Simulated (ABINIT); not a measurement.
## AlAs (F-43m): G0W0 with ABINIT, start to end

Wanted: ground state, empty states, screening and self-energy for AlAs (F-43m).

Calculated with ABINIT 10.8.3; PBE and many-body steps on it, plane waves.

**What was measured.**

- Gap 3.018 eV: lowest direct gap at Gamma; earlier measurement quoted from literature, technique not stated; 300 K; bulk crystal (pure AlAs, literature value used as model input) (quoted in “Simultaneous Measurement of Mid-Infrared Refractive Indices in Thin-Film Heterostructures: Methodology and Results for GaAs/AlGaAs”, 2023, arxiv:2301.08293).

## Step 1: The structure

It takes space group F-43m (No. 216, cubic). Conventional cell: a = 5.661 Å, b = 5.661 Å, c = 5.661 Å, α = 90.00°, β = 90.00°, γ = 90.00°. Al has 4 As at 2.45 Å nearest. Nearest to As lie 4 Al at 2.45 Å. Farther neighbours are not listed.

The cell and positions come from the Crystallography Open Database and are kept as given unless a step says otherwise.

## Step 2: Ground state

This step: ABINIT 10.8.3; DFT, PBE, plane waves, norm-conserving pseudopotentials.

The ground-state density comes first.

run.abi

```
acell 3*1.0 Angstrom
rprim 
  0.000000000000 2.830400000000 2.830400000000
  2.830400000000 0.000000000000 2.830400000000
  2.830400000000 2.830400000000 -0.000000000000
ntypat 2
znucl 13 33
natom 2
typat 1 2
xred 
  0.000000000000 0.000000000000 0.000000000000
  0.250000000000 0.250000000000 0.250000000000
pp_dirpath "pseudos"
pseudos "Al.upf, As.upf"
ecut 44
ngkpt 6 6 6
nshiftk 1
shiftk 0 0 0
kptopt 1
chksymbreak 0
nband 18
occopt 1
tolvrs 1e-10
nstep 60
prtwf 0
optforces 0
optstress 0
indata_prefix "in"
outdata_prefix "out"
tmpdata_prefix "tmp"
```

Run with:

```bash
$ OMP_NUM_THREADS=1 mpirun -n 8 abinit run.abi > log
```

Numbers of over 12 decimals in the logs are rounded to 6 here.

Log:

```text
.Version 10.8.3 of ABINIT. v10.8.2 released Aug 2026.

 Symmetries : space group F-4 3 m (#216); Bravais cF (face-center cubic)
================================================================================
 Values of the parameters that define the memory need of the present run
     intxc =       0    ionmov =       0      iscf =       7    lmnmax =       6
     lnmax =       6     mgfft =      48  mpssoang =       3    mqgrid =    3001
     natom =       2  nloc_mem =       1    nspden =       1   nspinor =       1
    nsppol =       1      nsym =      24    n1xccc =    2501    ntypat =       2
    occopt =       1   xclevel =       2
-    mband =          18        mffmem =           1         mkmem =           2
       mpw =        4285          nfft =      110592          nkpt =          16
================================================================================
  Rough estimation (10% accuracy) of disk space for files :
================================================================================

--------------------------------------------------------------------------------
------------- Echo of variables that govern the present computation ------------
--------------------------------------------------------------------------------
 -outvars: echo values of preprocessed input variables --------
            acell      1.8897261259E+00  1.8897261259E+00  1.8897261259E+00 Bohr

      chksymbreak           0
             ecut      4.40000000E+01 Hartree
-          fftalg         312

              ixc     -101130
              kpt      0.00000000E+00  0.00000000E+00  0.00000000E+00
                       1.66666667E-01  0.00000000E+00  0.00000000E+00
                       3.33333333E-01  0.00000000E+00  0.00000000E+00
                       5.00000000E-01  0.00000000E+00  0.00000000E+00
                       1.66666667E-01  1.66666667E-01  0.00000000E+00
                       3.33333333E-01  1.66666667E-01  0.00000000E+00
                       5.00000000E-01  1.66666667E-01  0.00000000E+00
                      -3.33333333E-01  1.66666667E-01  0.00000000E+00
                      -1.66666667E-01  1.66666667E-01  0.00000000E+00
   [... 5 further rows ...]
                      -3.33333333E-01  3.33333333E-01  1.66666667E-01
                      -3.33333333E-01  5.00000000E-01  1.66666667E-01
         kptrlatt        6    0    0      0    6    0      0    0    6
          kptrlen      4.53850618E+01
P           mkmem           2
            natom           2
            nband          18
            ngfft          48      48      48
             nkpt          16
            nstep          60
             nsym          24
           ntypat           2
              occ      2.000000  2.000000  2.000000  2.000000  2.000000  2.000000
                       2.000000  2.000000  2.000000  2.000000  2.000000  2.000000
                       2.000000  0.000000  0.000000  0.000000  0.000000  0.000000
        optforces           0
        optstress           0
            prtwf           0
            rprim      0.0000000000E+00  2.8304000000E+00  2.8304000000E+00
[...]
spgroup         216

           tolvrs      1.00000000E-10

             xred      0.0000000000E+00  0.0000000000E+00  0.0000000000E+00
[...]
znucl       13.00000   33.00000

================================================================================

 chkinp: Checking input parameters for consistency.

================================================================================
== DATASET  1 ==================================================================
-   mpi_nproc: 8, omp_nthreads: 1 (-1 if OMP is not activated)

--- !DatasetInfo
iteration_state: {dtset: 1, }
dimensions: {natom: 2, nkpt: 16, mband: 18, nsppol: 1, nspinor: 1, nspden: 1, mpw: 4285, }
cutoff_energies: {ecut:  44.0, pawecutdg:  -1.0, }
electrons: {nelect:   2.60000000E+01, charge:   0.00000000E+00, occopt:   1.00000000E+00, tsmear:   1.00000000E-02, }

 Real(R)+Recip(G) space primitive vectors, cartesian coordinates (Bohr,Bohr^-1):
 R(1)=  0.0000000  5.3486808  5.3486808  G(1)= -0.0934810  0.0934810  0.0934810
 R(2)=  5.3486808  0.0000000  5.3486808  G(2)=  0.0934810 -0.0934810  0.0934810
 R(3)=  5.3486808  5.3486808  0.0000000  G(3)=  0.0934810  0.0934810 -0.0934810
 Unit cell volume ucvol=  3.0603426E+02 bohr^3
 Angles (23,13,12)=  6.00000000E+01  6.00000000E+01  6.00000000E+01 degrees

 getcut: wavevector=  0.0000  0.0000  0.0000  ngfft=  48  48  48
         ecut(hartree)=     44.000   => boxcut(ratio)=   2.12514

--- Pseudopotential description ------------------------------------------------
- Al Generated using ONCVPSP code by D. R. Hamann
- 13.00000   3.00000  171031                  znucl, zion, pspdat
12 -101130 2 -1 1876                          pspcod,pspxc,lmax,lloc,mmax
     nproj     2     2     2
  pspatm : epsatm=    4.08140545
         --- l  ekb(1:nproj) -->
[...]
pspatm: atomic psp has been read  and splines computed

- As Generated using ONCVPSP code by D. R. Hamann
- 33.00000  23.00000  171031                  znucl, zion, pspdat
12 -101130 2 -1 1358                          pspcod,pspxc,lmax,lloc,mmax
     nproj     2     2     2
  pspatm : epsatm=   24.77333152
         --- l  ekb(1:nproj) -->
[...]
2  -10.105298   -4.355719
 pspatm: atomic psp has been read  and splines computed

   7.50223161E+02                                ecore*ucvol(ha*bohr**3)
--------------------------------------------------------------------------------

_setup2: Arith. and geom. avg. npw (full set) are    4268.069    4268.053

================================================================================

--- !BeginCycle
iteration_state: {dtset: 1, }
solver: {iscf: 7, nstep: 60, nline: 4, wfoptalg: 0, }
tolerances: {tolvrs: 1.00E-10, }

     iter   Etot(hartree)      deltaE(h)  residm     vres2
 ETOT  1  -305.83792721501    -3.058E+02 1.781E+00 1.091E+02
 ETOT  2  -307.54063345105    -1.703E+00 3.846E-02 4.777E+02
 ETOT  3  -307.58820697010    -4.757E-02 4.514E-03 1.198E+02
 ETOT  4  -307.60267746500    -1.447E-02 1.983E-03 7.179E-01
 ETOT  5  -307.60278660411    -1.091E-04 4.623E-04 1.376E-01
 ETOT  6  -307.60279977129    -1.317E-05 2.051E-04 3.428E-03
 ETOT  7  -307.60280014117    -3.699E-07 3.074E-04 2.423E-05
 ETOT  8  -307.60280014182    -6.483E-10 1.383E-04 1.331E-06
 ETOT  9  -307.60280014193    -1.095E-10 4.750E-04 1.362E-08
 ETOT 10  -307.60280014195    -1.751E-11 2.105E-04 4.006E-10
 ETOT 11  -307.60280014190     5.281E-11 5.717E-04 1.416E-11

 At SCF step   11       vres2   =  1.42E-11 < tolvrs=  1.00E-10 =>converged.

--- !ResultsGS
iteration_state: {dtset: 1, }
comment   : Summary of ground state results
lattice_vectors:
- [  0.0000000,   5.3486808,   5.3486808, ]
- [  5.3486808,   0.0000000,   5.3486808, ]
- [  5.3486808,   5.3486808,  -0.0000000, ]
lattice_lengths: [   7.56418,    7.56418,    7.56418, ]
lattice_angles: [ 60.000,  60.000,  60.000, ] # degrees, (23, 13, 12)
lattice_volume:   3.0603426E+02
convergence: {deltae:  5.281E-11, res2:  1.416E-11, residm:  5.717E-04, diffor:  0.000E+00, }
etotal    :  -3.07602800E+02
entropy   :   0.00000000E+00
fermie    :   1.62937956E-01
cartesian_stress_tensor: null
pressure_GPa: null
xred      :
- [  0.0000E+00,   0.0000E+00,   0.0000E+00, Al]
- [  2.5000E-01,   2.5000E-01,   2.5000E-01, As]
cartesian_forces: null
force_length_stats: {min: null, max: null, mean: null, }

 Integrated electronic density in atomic spheres:
 ------------------------------------------------
 Atom  Sphere_radius  Integrated_density
    1        2.00000          0.89324871
    2        2.00000         20.42847242
================================================================================

 ----iterations are completed or convergence reached----

 Mean square residual over all n,k,spin=   19.976E-07; max=  57.169E-05
 reduced coordinates (array xred) for    2 atoms
       0.000000000000      0.000000000000      0.000000000000
       0.250000000000      0.250000000000      0.250000000000
 rms dE/dt=  0.0000E+00; max dE/dt=  0.0000E+00; dE/dt below (all hartree)
    1       0.000000000000      0.000000000000      0.000000000000
    2       0.000000000000      0.000000000000      0.000000000000

 cartesian coordinates (angstrom) at end:
    1      0.000000     0.000000     0.000000
    2      1.415200     1.415200     1.415200
 length scales=  1.889726125908  1.889726125908  1.889726125908 bohr
              =  1.000000000000  1.000000000000  1.000000000000 angstroms
 prteigrs : about to open file out_EIG
 Fermi (or HOMO) energy (hartree) =   0.16294   Average Vxc (hartree)=  -0.34175
 Eigenvalues (hartree) for nkpt=  16  k points:
 kpt#   1, nband= 18, wtk=  0.00463, kpt=  0.0000  0.0000  0.0000 (reduced coord)
  -6.60227   -4.52014   -4.52014   -4.52014   -1.10161   -1.10161   -1.10161   -1.10116
  -1.10116   -0.27342    0.16294    0.16294    0.16294    0.23806    0.32071    0.32071
   0.32071    0.49221
 prteigrs : prtvol=0 or 1, do not print more k-points.

--- !EnergyTerms
iteration_state     : {dtset: 1, }
comment             : Components of total free energy in Hartree
kinetic             :  1.37119837832261E+02
hartree             :  1.42563149355411E+02
xc                  : -2.87496217684736E+01
Ewald energy        : -1.20465356001332E+02
psp_core            :  2.45143523140035E+00
local_psp           : -3.63462351889630E+02
non_local_psp       : -7.70598929015318E+01
total_energy        : -3.07602800141896E+02
total_energy_eV     : -8.37029860500644E+03
band_energy         : -5.14080203324395E+01

== END DATASET(S) ==============================================================
================================================================================

 -outvars: echo values of variables after computation  --------
           etotal     -3.0760280014E+02
            nband          18
             nkpt          16
          spgroup         216
 [... the other variables as echoed above ...]

 Calculation completed.
```

Elapsed: 9 s, on 8 MPI ranks of Arm Neoverse V1, shared host; peak memory 0.65 GiB.

Numbers from this step:

```yaml
total_energy: -8370.2986 eV
gap: 1.436 eV
k_of_the_valence_top: 0, 0, 0
k_of_the_conduction_bottom: 0.5, 0.5, 0
least_direct_gap: 2.044 eV
```

The gap is indirect, with the least direct gap 0.61 eV higher.

[end of part 1 of 3]

[Paths, hosts, dates, memory and timing lines, banners, echoed tables and standing remarks are left out of the program output.]

[Logs are printed without paths, hosts, clocks, repeated set-up lines and the standing remarks that a program may print on its own settings, such as how far it seeks lower states.]

[Runs of the session that timed out or met a known fault of the program may be left out.]

[Hosts, paths, dates, database ids (printed as entryN), source tags and the programs' standing remarks are cut or masked in the printed files.]

[G0W0 gaps are taken among the corrected bands and points alone; a level outside them can change the order at an edge.]

[Where the unnamed code stands beside ABINIT at settings called matched, ABINIT's density can come from a denser mesh and the files from another edition; pairs whose starting gaps differed by over 0.03 eV were left out, so agreement reads better than it is.]
